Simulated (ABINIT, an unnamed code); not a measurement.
# Excitons of Ca2FeH6 (Fm-3m): kernels and approximations, part 2 of 3

Wanted: excitons and ε₂ of Ca2FeH6 (Fm-3m), with cost.

ABINIT 10.8.3.22 (patched build) and the unnamed code; LDA and many-body steps on it, plane waves. Known limits of the many-body steps: not at the basis limit; no spin polarisation; d states lean on the start; coarse k mesh; bindings not settled in the k mesh.

So far. Step 4 (Self-energy, 2×2×2 mesh, 62 bands, screening to 98 eV): The gap on the mesh goes from 1.21 eV to 2.37 eV, a correction of +1.15 eV. Step 5 (Excitons): The lowest state lies at 1.194 eV, 1.172 eV under the direct gap.

## 6. Triplet (no exchange term)

Level of this step: Bethe-Salpeter equation on LDA with a scissors shift, plane waves, norm-conserving pseudopotentials (ABINIT).

Input file run.abi:

```
acell 3*1.0 Angstrom
rprim 
  0.000000000000 3.496077550000 3.496077550000
  3.496077550000 0.000000000000 3.496077550000
  3.496077550000 3.496077550000 0.000000000000
ntypat 3
znucl 20 26 1
natom 9
typat 1 1 2 3 3 3 3 3 3
xred 
  0.250000000000 0.250000000000 0.250000000000
  0.750000000000 0.750000000000 0.750000000000
  0.000000000000 0.000000000000 0.000000000000
  0.771967350000 0.228032650000 0.228032650000
  0.228032650000 0.771967350000 0.771967350000
  0.228032650000 0.771967350000 0.228032650000
  0.771967350000 0.228032650000 0.771967350000
  0.228032650000 0.228032650000 0.771967350000
  0.771967350000 0.771967350000 0.228032650000
pp_dirpath "pseudos"
pseudos "Ca.upf, Fe.upf, H.upf"
ecut 39
ngkpt 2 2 2
nshiftk 1
shiftk 0 0 0
kptopt 1
chksymbreak 0
istwfk *1
occopt 1
irdwfk 1
optdriver 99
bs_calctype 1
mbpt_sciss 1.151 eV
bs_loband 16
nband 26
bs_exchange_term 0
bs_coulomb_term 11
bs_coupling 0
bs_algorithm 1
bs_freq_mesh 0 6 0.05 eV
zcut 0.15 eV
ecuteps 3.6
ecutwfn 19.5
inclvkb 2
irdscr 1
indata_prefix "in"
outdata_prefix "out"
tmpdata_prefix "tmp"
```

Launch:

```
> abinit run.abi > log
```

Numbers of over 12 decimals in the logs are rounded to 6 here.

Log:

```text
.Version 10.8.3.22 of ABINIT. v10.8.2 released Aug 2026.

 Symmetries : space group Fm -3 m (#225); Bravais cF (face-center cubic)
[... echo of the input left out ...]
== DATASET  1 ==================================================================
-   mpi_nproc: 1, omp_nthreads: -1 (-1 if OMP is not activated)

--- !DatasetInfo
iteration_state: {dtset: 1, }
dimensions: {natom: 9, nkpt: 3, mband: 26, nsppol: 1, nspinor: 1, nspden: 1, mpw: 2421, }
cutoff_energies: {ecut:  19.5, pawecutdg:  -1.0, }
electrons: {nelect:   4.20000000E+01, charge:   0.00000000E+00, occopt:   1.00000000E+00, tsmear:   1.00000000E-02, }

 Exciton: Calculation of dielectric properties by solving the Bethe-Salpeter equation
 in frequency domain and reciprocal space on a transitions basis set.
 Based on a program developed by L. Reining, V. Olevano, F. Sottile,
 S. Albrecht, and G. Onida. Incorporated in ABINIT by M. Giantomassi.

.Using double precision arithmetic ; gwpc =  8

[... cell and pseudopotentials left out ...]
--------------------------------------------------------------------------------

 ==== K-mesh for the wavefunctions ====
 Number of points in the irreducible wedge :     3
[... list of points left out ...]
 Together with 48 symmetry operations and time-reversal symmetry
 yields     8 points in the full Brillouin Zone.

 ==== Q-mesh for the screening function ====
 Number of points in the irreducible wedge :     3
[... list of points left out ...]
 Together with 48 symmetry operations and time-reversal symmetry
 yields     8 points in the full Brillouin Zone.

 vcoul_init : cutoff-mode = AUXILIARY_FUNCTION
 q-points for optical limit:   1
     1)      0.000010    0.000020    0.000030
 setmesh: FFT mesh size selected  =    25x   25x   25
[...]
average of density, n =  0.072675
 r_s =    1.4865
 omega_plasma =   26.0045 [eV]

. Writing resonant excitonic Hamiltonian on file out_BSR; file size=   0.00 [Gb].
 Direct diagonalization of the resonant excitonic Hamiltonian, Matrix size= 240
. Using LAPACK sequential version.
 Excitonic eigenvalues in eV up to n=   32
   1.20800   1.26182   1.26196   1.52455   1.52461   1.54792   2.05171   2.05199
   2.11108   2.59867   2.59892   2.62813   2.70098   2.75558   2.75570   3.09225
   3.09241   3.09313   3.09746   3.10261   3.10575   3.10657   3.11601   3.11740
   3.11760   3.17354   3.18660   3.18675   3.19897   3.20507   3.20795   3.20847

 First excitonic eigenvalue=    1.21 [eV]
 Last  excitonic eigenvalue=    9.49 [eV]

 GW  direct gap       2.37  0.00 [eV]
 EXC direct gap       1.21  0.00 [eV]
 EXC binding energy   1.16  0.00 [eV]

 Excitonic eigenvalues up to the GW energy gap [eV]
  1 (  1.21  0.00)
  2 (  1.26  0.00)
  3 (  1.26  0.00)
[...]
8 (  2.05  0.00)
  9 (  2.11  0.00)

 Macroscopic dielectric function:
 omega [eV] <KS_RPA_nlf>  <GW_RPA_nlf>  <BSE>
   0.0000   3.6522   0.0000   3.1122   0.0000   3.6374   0.0000
   0.0500   3.6526   0.0022   3.1124   0.0010   3.6377   0.0021
   0.1000   3.6536   0.0043   3.1129   0.0020   3.6388   0.0041
[...]
0.4000   3.6754   0.0177   3.1231   0.0082   3.6594   0.0168
   0.4500   3.6816   0.0200   3.1260   0.0093   3.6653   0.0190

 Writing KS-RPA macroscopic dielectric function without local fields to file: out_RPA_NLF_MDF
 Writing GW-RPA macroscopic dielectric function without local fields to file: out_GW_NLF_MDF
 Writing EXC Macroscopic dielectric function to file: out_EXC_MDF

== END DATASET(S) ==============================================================
================================================================================

 -outvars: echo values of variables after computation  --------
           etotal      0.0000000000E+00
            nband          26
             nkpt           3
          spgroup         225
 [... the other variables as echoed above ...]

 Calculation completed.
```

The lowest triplet lies at 1.208 eV; without spin-orbit coupling triplets are dark, so no spectrum is read. It stands above the singlet of this mesh, which can only come from a narrower window.

## 7. Beyond Tamm-Dancoff

Edit run.abi of step 6 so:

```diff
@@ -35,5 +35,5 @@
 nband 26
-bs_exchange_term 0
+bs_exchange_term 1
 bs_coulomb_term 11
-bs_coupling 0
+bs_coupling 1
 bs_algorithm 1
```

Launch:

```
> abinit run.abi > log
```

Log:

```text
.Version 10.8.3.22 of ABINIT. v10.8.2 released Aug 2026.

 Symmetries : space group Fm -3 m (#225); Bravais cF (face-center cubic)
[... echo of the input left out ...]
== DATASET  1 ==================================================================
-   mpi_nproc: 1, omp_nthreads: -1 (-1 if OMP is not activated)

--- !DatasetInfo
iteration_state: {dtset: 1, }
dimensions: {natom: 9, nkpt: 3, mband: 26, nsppol: 1, nspinor: 1, nspden: 1, mpw: 2421, }
cutoff_energies: {ecut:  19.5, pawecutdg:  -1.0, }
electrons: {nelect:   4.20000000E+01, charge:   0.00000000E+00, occopt:   1.00000000E+00, tsmear:   1.00000000E-02, }

 Exciton: Calculation of dielectric properties by solving the Bethe-Salpeter equation
 in frequency domain and reciprocal space on a transitions basis set.
 Based on a program developed by L. Reining, V. Olevano, F. Sottile,
 S. Albrecht, and G. Onida. Incorporated in ABINIT by M. Giantomassi.

.Using double precision arithmetic ; gwpc =  8

[... cell and pseudopotentials left out ...]
--------------------------------------------------------------------------------

 ==== K-mesh for the wavefunctions ====
 Number of points in the irreducible wedge :     3
[... list of points left out ...]
 Together with 48 symmetry operations and time-reversal symmetry
 yields     8 points in the full Brillouin Zone.

 ==== Q-mesh for the screening function ====
 Number of points in the irreducible wedge :     3
[... list of points left out ...]
 Together with 48 symmetry operations and time-reversal symmetry
 yields     8 points in the full Brillouin Zone.

 vcoul_init : cutoff-mode = AUXILIARY_FUNCTION
 q-points for optical limit:   1
     1)      0.000010    0.000020    0.000030
 setmesh: FFT mesh size selected  =    25x   25x   25
[...]
q = (  0.000000  0.000000  1.214142) [r.l.u.]
 q = ( -0.000000  1.051478  1.051478) [r.l.u.]
 q = (  1.051478  0.000000  1.051478) [r.l.u.]
 q = (  1.051478  1.051478  0.000000) [r.l.u.]
 Number of electrons calculated from density =   41.9136; Expected =   42.0000
 average of density, n =  0.072675
 r_s =    1.4865
 omega_plasma =   26.0045 [eV]

. Writing resonant excitonic Hamiltonian on file out_BSR; file size=   0.00 [Gb].
. Writing coupling excitonic Hamiltonian on file out_BSC; file size=   0.00 [Gb].
. Direct diagonalization of the full excitonic Hamiltonian, Matrix size= 480
. Using LAPACK sequential version to solve FHv = ev with H positive definite.
 First excitonic eigenvalue:    1.22 [eV].
 Last  excitonic eigenvalue:    9.69 [eV].

 GW  direct gap       2.37  0.00 [eV]
 EXC direct gap       1.22  0.00 [eV]
 EXC binding energy   1.15  0.00 [eV]

 Excitonic eigenvalues up to the GW energy gap [eV]
241 (  1.22  0.00)
242 (  1.27  0.00)
243 (  1.27  0.00)
[...]
248 (  2.14  0.00)
249 (  2.18  0.00)

 Macroscopic dielectric function:
 omega [eV] <KS_RPA_nlf>  <GW_RPA_nlf>  <BSE>
   0.0000   3.6522   0.0000   3.1122   0.0000   3.3144   0.0000
   0.0500   3.6526   0.0022   3.1124   0.0010   3.3146   0.0015
   0.1000   3.6536   0.0043   3.1129   0.0020   3.3154   0.0031
[...]
0.4000   3.6754   0.0177   3.1231   0.0082   3.3308   0.0125
   0.4500   3.6816   0.0200   3.1260   0.0093   3.3352   0.0141

 Writing KS-RPA macroscopic dielectric function without local fields to file: out_RPA_NLF_MDF
 Writing GW-RPA macroscopic dielectric function without local fields to file: out_GW_NLF_MDF
 Writing EXC Macroscopic dielectric function to file: out_EXC_MDF

== END DATASET(S) ==============================================================
================================================================================

 -outvars: echo values of variables after computation  --------
           etotal      0.0000000000E+00
            nband          26
             nkpt           3
          spgroup         225
 [... the other variables as echoed above ...]

 Calculation completed.
```

This step gave:

* direct gap of the transition levels: 2.366 eV
* transitions in the window: 240
* lowest state: 1.22 eV
* binding of the lowest state below the direct gap: 1.146 eV
* Coulomb term of one mesh cell: 0.9186 eV

The binding is 1.2 times the screened Coulomb term of one mesh cell (0.92 eV), so it is not shown settled.

The lowest state lies at 1.220 eV, 1.146 eV under the direct gap.

The ε₂ has structure finer than the step of the table below, so its rows give means over 0.25 eV, whole bins alone (the curve runs from 0 to 5.95 eV). Peaks (eV: height): BSE 4.150: 8.79, 5.250: 12.1; no electron-hole interaction 4.850: 9.20; Kohn-Sham, no shift 3.700: 9.20, 4.800: 12.8, 5.700: 6.68.

Mean over the three Cartesian directions of q; broadening 0.15 eV; transition window only. Limits: finite bands, cutoff and mesh; no spin polarisation; d states lean on the start; coarse k mesh; exciton not shown settled in the k mesh. The ε₂ by photon energy; means over each step:

| photon energy (eV) | BSE | no electron-hole interaction | Kohn-Sham, no shift |
| --- | --- | --- | --- |
| 0.25 | 0.00774 | 0.00511 | 0.0109 |
| 0.50 | 0.0158 | 0.0103 | 0.0224 |
| 0.75 | 0.0246 | 0.0159 | 0.0352 |
| 1.00 | 0.0345 | 0.0219 | 0.0502 |
| 1.25 | 0.0462 | 0.0287 | 0.0688 |
| 1.50 | 0.0607 | 0.0365 | 0.0934 |
| 1.75 | 0.0794 | 0.0457 | 0.129 |
| 2.00 | 0.106 | 0.0569 | 0.185 |
| 2.25 | 0.145 | 0.0713 | 0.297 |
| 2.50 | 0.216 | 0.0902 | 0.618 |
| 2.75 | 0.382 | 0.117 | 1.91 |
| 3.00 | 1.02 | 0.158 | 1.80 |
| 3.25 | 2.02 | 0.229 | 1.42 |
| 3.50 | 1.15 | 0.387 | 3.80 |
| 3.75 | 1.63 | 0.964 | 7.61 |
| 4.00 | 5.39 | 2.30 | 3.38 |
| 4.25 | 6.25 | 1.40 | 3.49 |
| 4.50 | 2.94 | 1.88 | 4.95 |
| 4.75 | 3.32 | 6.13 | 10.4 |
| 5.00 | 6.11 | 5.92 | 5.87 |
| 5.25 | 10.5 | 3.02 | 2.29 |
| 5.50 | 4.35 | 4.04 | 3.42 |
| 5.75 | 2.25 | 6.53 | 5.52 |

## 8. RPA with local fields (no direct term)

Edit run.abi of step 7 so:

```diff
@@ -33,9 +33,9 @@
 mbpt_sciss 1.151 eV
-bs_loband 16
-nband 26
+bs_loband 14
+nband 30
 bs_exchange_term 1
-bs_coulomb_term 11
-bs_coupling 1
-bs_algorithm 1
-bs_freq_mesh 0 6 0.05 eV
+bs_coulomb_term 0
+bs_coupling 0
+bs_algorithm 2
+bs_freq_mesh 0 8 0.05 eV
 zcut 0.15 eV
@@ -45,2 +45,4 @@
 irdscr 1
+bs_haydock_niter 300
+bs_haydock_tol -0.02 0
 indata_prefix "in"
```

Launch:

```
> abinit run.abi > log
```

Log:

```text
.Version 10.8.3.22 of ABINIT. v10.8.2 released Aug 2026.

 Symmetries : space group Fm -3 m (#225); Bravais cF (face-center cubic)
[... echo of the input left out ...]
== DATASET  1 ==================================================================
-   mpi_nproc: 1, omp_nthreads: -1 (-1 if OMP is not activated)

--- !DatasetInfo
iteration_state: {dtset: 1, }
dimensions: {natom: 9, nkpt: 3, mband: 30, nsppol: 1, nspinor: 1, nspden: 1, mpw: 2421, }
cutoff_energies: {ecut:  19.5, pawecutdg:  -1.0, }
[...]
0.0500   4.8601   0.0026   4.1469   0.0013   3.9307   0.0010
   0.1000   4.8613   0.0051   4.1476   0.0025   3.9312   0.0020
[...]
0.4000   4.8870   0.0208   4.1602   0.0102   3.9414   0.0082
   0.4500   4.8944   0.0236   4.1638   0.0115   3.9443   0.0093

== END DATASET(S) ==============================================================
================================================================================

 -outvars: echo values of variables after computation  --------
           etotal      0.0000000000E+00
            nband          30
             nkpt           3
          spgroup         225
 [... the other variables as echoed above ...]

 Calculation completed.
```

This step gave:

```
direct gap of the transition levels : 2.366 eV
transitions in the window           : 576
```

The ε₂ has structure finer than the step of the table below, so its rows give means over 0.25 eV, whole bins alone (the curve runs from 0 to 7.95 eV). Peaks (eV: height): BSE 4.950: 6.22, 6.150: 9.91, 6.900: 8.32, 7.800: 7.37; no electron-hole interaction 4.850: 9.27, 5.950: 13.2, 6.850: 7.39, 7.750: 8.38; Kohn-Sham, no shift 3.700: 9.27, 4.800: 13.2, 5.700: 7.39, 7.000: 13.4, 7.650: 9.82.

Mean over the three Cartesian directions of q; broadening 0.15 eV; transition window only. Limits: finite bands, cutoff and mesh; no spin polarisation; d states lean on the start; coarse k mesh. The ε₂ by photon energy; means over each step:

```csv
photon energy (eV),BSE,no electron-hole interaction,"Kohn-Sham, no shift"
0.25,0.00512,0.00633,0.0129
0.50,0.0104,0.0128,0.0264
0.75,0.0158,0.0196,0.0413
1.00,0.0217,0.0270,0.0585
1.25,0.0281,0.0351,0.0794
1.50,0.0353,0.0443,0.107
1.75,0.0436,0.0551,0.145
2.00,0.0535,0.0681,0.205
2.25,0.0656,0.0843,0.320
2.50,0.0810,0.105,0.645
2.75,0.102,0.135,1.94
3.00,0.133,0.178,1.84
3.25,0.184,0.252,1.47
3.50,0.293,0.414,3.86
3.75,0.674,0.996,7.68
4.00,1.68,2.34,3.47
4.25,1.03,1.45,3.62
4.50,1.09,1.93,5.14
4.75,3.21,6.20,10.7
5.00,4.91,6.00,6.73
5.25,2.28,3.13,4.74
5.50,2.33,4.18,4.70
5.75,2.40,6.76,6.24
6.00,5.55,10.8,3.07
6.25,8.31,5.05,3.14
6.50,6.93,4.55,6.19
6.75,6.30,5.81,8.05
7.00,6.23,4.89,11.6
7.25,3.15,2.84,6.16
7.50,3.44,3.78,7.84
7.75,6.45,7.47,7.63
```

## 9. Dielectric constant by perturbation theory

This step: unnamed code; DFT, LDA, linear response to an electric field, plane waves, PAW.

The response to a uniform field gives ε∞, a yardstick for the screening that GW builds on its mesh.

Input file input.yaml:

```yaml
crystal:
  lattice:
    - [0.0, 3.49607755, 3.49607755]
    - [3.49607755, 0.0, 3.49607755]
    - [3.49607755, 3.49607755, 0.0]
  atoms:
    - { symbol: Ca, position: [0.25, 0.25, 0.25] }
    - { symbol: Ca, position: [0.75, 0.75, 0.75] }
    - { symbol: Fe, position: [0.0, 0.0, 0.0] }
    - { symbol: H, position: [0.77196735, 0.22803265, 0.22803265] }
    - { symbol: H, position: [0.22803265, 0.77196735, 0.77196735] }
    - { symbol: H, position: [0.22803265, 0.77196735, 0.22803265] }
    - { symbol: H, position: [0.77196735, 0.22803265, 0.77196735] }
    - { symbol: H, position: [0.22803265, 0.22803265, 0.77196735] }
    - { symbol: H, position: [0.77196735, 0.77196735, 0.22803265] }
kpoints:
  mp_grid: { grid: [6, 6, 6] }
hamiltonian:
  xc: lda
scf:
  occupations: { method: fixed }
dielectric: {}
```

Launch:

```
> dft run input.yaml --threads 1 --pin off --max-ram 1382MiB --backend cpu --events-out ev --progress --plain --runs-dir out
```

Log:

```text
Engine: dft, aarch64-unknown-linux-gnu
Pseudopotentials: kind: paw
Pseudopotential: Ca, paw, valence charge 10, recommended cutoff 420 eV (normal), Ca.paw
Pseudopotential: Fe, paw, valence charge 16, recommended cutoff 420 eV (normal), Fe.paw
Pseudopotential: H, paw, valence charge 1, recommended cutoff 420 eV (normal), H.paw
Functional definition: SPW92
  exchange = slater_x
  correlation = pw_c
[...]
site 5:
[...]
site 6:
[...]
site 7:
[...]
-0.00000    0.00000   -0.80228
    site 8:
        -0.09858    0.00000   -0.00000
        -0.00000   -0.09858   -0.00000
        -0.00000    0.00000   -0.80228
  Z* charge neutrality: 2.038e-4 e pre-enforcement
  solved inside a basis spanned on kpoints, on 6×6×6 k-points, its susceptibility summed on 10×10×10: ε∞ is read to err by 1.3e-2, Z* by 1.7e-2 e (field_mesh: kpoints solves on kpoints); Z* is corrected for what the basis lacks
[key lines of the parts left out:]
SCF converged after 12 iterations
Free energy (F): -8064.710136 eV
Fermi energy:    6.689832 eV
```

Elapsed: 89 s, on 1 thread; peak memory 0.6 GiB.

The field response gives a mean ε∞ of 4.99, which the model screening below takes as its input.

## 10. Model screening

This step: ABINIT 10.8.3.22 (patched build); Bethe-Salpeter equation on LDA with a scissors shift, plane waves, norm-conserving pseudopotentials.

Edit run.abi of step 8 so:

```diff
@@ -36,3 +36,3 @@
 bs_exchange_term 1
-bs_coulomb_term 0
+bs_coulomb_term 21
 bs_coupling 0
@@ -44,3 +44,4 @@
 inclvkb 2
-irdscr 1
+mdf_epsinf 4.99
+irdden 1
 bs_haydock_niter 300
```

Launch:

```
> abinit run.abi > log
```

Log:

```text
.Version 10.8.3.22 of ABINIT. v10.8.2 released Aug 2026.

 Symmetries : space group Fm -3 m (#225); Bravais cF (face-center cubic)
[... echo of the input left out ...]
== DATASET  1 ==================================================================
-   mpi_nproc: 1, omp_nthreads: -1 (-1 if OMP is not activated)

--- !DatasetInfo
iteration_state: {dtset: 1, }
dimensions: {natom: 9, nkpt: 3, mband: 30, nsppol: 1, nspinor: 1, nspden: 1, mpw: 2421, }
cutoff_energies: {ecut:  19.5, pawecutdg:  -1.0, }
[...]
0.0500   4.8601   0.0026   4.1469   0.0013   4.6117   0.0020
   0.1000   4.8613   0.0051   4.1476   0.0025   4.6127   0.0039
[...]
0.4000   4.8870   0.0208   4.1602   0.0102   4.6324   0.0160
   0.4500   4.8944   0.0236   4.1638   0.0115   4.6381   0.0180

== END DATASET(S) ==============================================================
================================================================================

 -outvars: echo values of variables after computation  --------
           etotal      0.0000000000E+00
            nband          30
             nkpt           3
          spgroup         225
 [... the other variables as echoed above ...]

 Calculation completed.
```

This step gave:

* direct gap of the transition levels: 2.366 eV
* transitions in the window: 576
* Coulomb term of one mesh cell: 0.9312 eV

## 11. Empty states on the mesh, 4×4×4 mesh, 42 bands

This step: DFT, LDA, plane waves, norm-conserving pseudopotentials.

Edit run.abi of step 10 so:

```diff
@@ -22,28 +22,15 @@
 ecut 39
-ngkpt 2 2 2
+ngkpt 4 4 4
 nshiftk 1
-shiftk 0 0 0
-kptopt 1
+shiftk 0.11 0.21 0.31
+kptopt 3
 chksymbreak 0
+iscf -2
+irdden 1
 istwfk *1
-occopt 1
-irdwfk 1
-optdriver 99
-bs_calctype 1
-mbpt_sciss 1.151 eV
-bs_loband 14
-nband 30
-bs_exchange_term 1
-bs_coulomb_term 21
-bs_coupling 0
-bs_algorithm 2
-bs_freq_mesh 0 8 0.05 eV
-zcut 0.15 eV
-ecuteps 3.6
-ecutwfn 19.5
-inclvkb 2
-mdf_epsinf 4.99
-irdden 1
-bs_haydock_niter 300
-bs_haydock_tol -0.02 0
+nband 42
+nbdbuf 4
+tolwfr 1e-09
+nstep 60
+prtvol 0
 indata_prefix "in"
```

Launch:

```
> abinit run.abi > log
```

Log:

```text
.Version 10.8.3.22 of ABINIT. v10.8.2 released Aug 2026.

 Symmetries : space group Fm -3 m (#225); Bravais cF (face-center cubic)
[... echo of the input left out ...]
== DATASET  1 ==================================================================
-   mpi_nproc: 1, omp_nthreads: -1 (-1 if OMP is not activated)

--- !DatasetInfo
iteration_state: {dtset: 1, }
dimensions: {natom: 9, nkpt: 64, mband: 42, nsppol: 1, nspinor: 1, nspden: 1, mpw: 6731, }
cutoff_energies: {ecut:  39.0, pawecutdg:  -1.0, }
[...]
0.39551    0.39595    0.39774    0.41094    0.41535    0.41802    0.43025    0.43795
   0.44463    0.45232    0.45521    0.45747    0.46370    0.48567    0.48761    0.48799
   0.61228    0.61453
 prteigrs : prtvol=0 or 1, do not print more k-points.

== END DATASET(S) ==============================================================
================================================================================

 -outvars: echo values of variables after computation  --------
            nband          42
             nkpt          64
          spgroup         225
 [... the other variables as echoed above ...]

 Calculation completed.
```

Numbers from this step:

* gap: 1.248 eV
* k of the valence top: -0.4725, -0.1975, 0.3275
* k of the conduction bottom: -0.4725, -0.4475, 0.0775
* least direct gap: 1.255 eV
* k points computed: 64
* lowest point of the top converged band, above the valence top: 8.427 eV

On this mesh the gap is 1.248 eV.

(Part 2 of 3 ends here.)

[Paths, hosts, dates, memory and timing lines, banners, echoed tables and standing remarks are left out of the program output.]

[Logs are printed without paths, hosts, clocks, repeated set-up lines and the standing remarks that a program may print on its own settings, such as how far it seeks lower states.]

[Runs of the session that timed out or met a known fault of the program may be left out.]

[Hosts, paths, dates, database ids (printed as entryN), source tags and the programs' standing remarks are cut or masked in the printed files.]

[G0W0 gaps are taken among the corrected bands and points alone; a level outside them can change the order at an edge.]

[Where the unnamed code stands beside ABINIT at settings called matched, ABINIT's density can come from a denser mesh and the files from another edition; pairs whose starting gaps differed by over 0.03 eV were left out, so agreement reads better than it is.]
